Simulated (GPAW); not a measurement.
Two runs on NiO2 (P-3m1).

The structure is trigonal, space group P-3m1 (No. 164). The conventional cell has a = 2.799 Å, b = 2.799 Å, c = 4.618 Å, α = 90.00°, β = 90.00°, γ = 120.00°. Nearest to Ni lie 6 O at 1.88 Å. Nearest to O lie 3 Ni at 1.88 Å. Farther neighbours and most contacts between anions are not listed.

```xyz
3
Lattice="2.7988 0.0000 0.0000 -1.3994 2.4238 0.0000 0.0000 0.0000 4.6183" Properties=species:S:1:pos:R:3 pbc="T T T"
Ni    0.0000    0.0000    2.3091
O     1.3994    0.8079    3.2607
O     0.0000    1.6159    1.3576
```

The cell and positions are those that the Materials Project relaxed with its own functionals (PBE, PBE+U or r2SCAN), kept fixed.

The first (GPAW, G0W0 on LDA, PAW, 6×6×4 mesh, 66 bands, screening to 96 eV, Godby-Needs plasmon pole) moved the gap on the mesh from 1.00 eV to 2.04 eV.

**Question.** What gap does the second give (GPAW, one-shot PBE0 on LDA, PAW, 6×6×4 mesh, static)?

3.85 eV, that is +1.81 eV from the first. A hybrid holds a fixed share of exchange, and no screening is computed.

The 6×6×4 mesh is coarse for this cell, which bears on the long-range parts of exchange and screening.

Wall times in the study that this comes from, which may hold more runs than are used here (GPAW, NiO2, 3 atoms, cutoff 600 eV), all on 4 MPI ranks of Intel Xeon Platinum 8375C at 2.90GHz (Ice Lake), shared host:

| run | level | k-mesh | bands | screening cutoff | frequencies | wall time |
| --- | --- | --- | --- | --- | --- | --- |
| SCF | LDA | 9×9×6 | – | – | – | 8 s |
| states at fixed density | LDA | 6×6×4 | 153 | – | – | 9.5 s |
| G0W0 | LDA | 6×6×4 | 66 | 96 eV | plasmon pole | 49 s |
| hybrid levels | PBE0 on LDA | 6×6×4 | – | – | – | 4.9 s |

Each time is that of one step. Some steps read the files of earlier runs, which need not all be listed here.

[Paths, hosts, dates, memory and timing lines, banners, echoed tables and standing remarks are left out of the program output.]

[Logs are printed without paths, hosts, clocks, repeated set-up lines and the standing remarks that a program may print on its own settings, such as how far it seeks lower states.]

[Runs of the session that timed out or met a known fault of the program may be left out.]

[Hosts, paths, dates, database ids (printed as entryN), source tags and the programs' standing remarks are cut or masked in the printed files.]
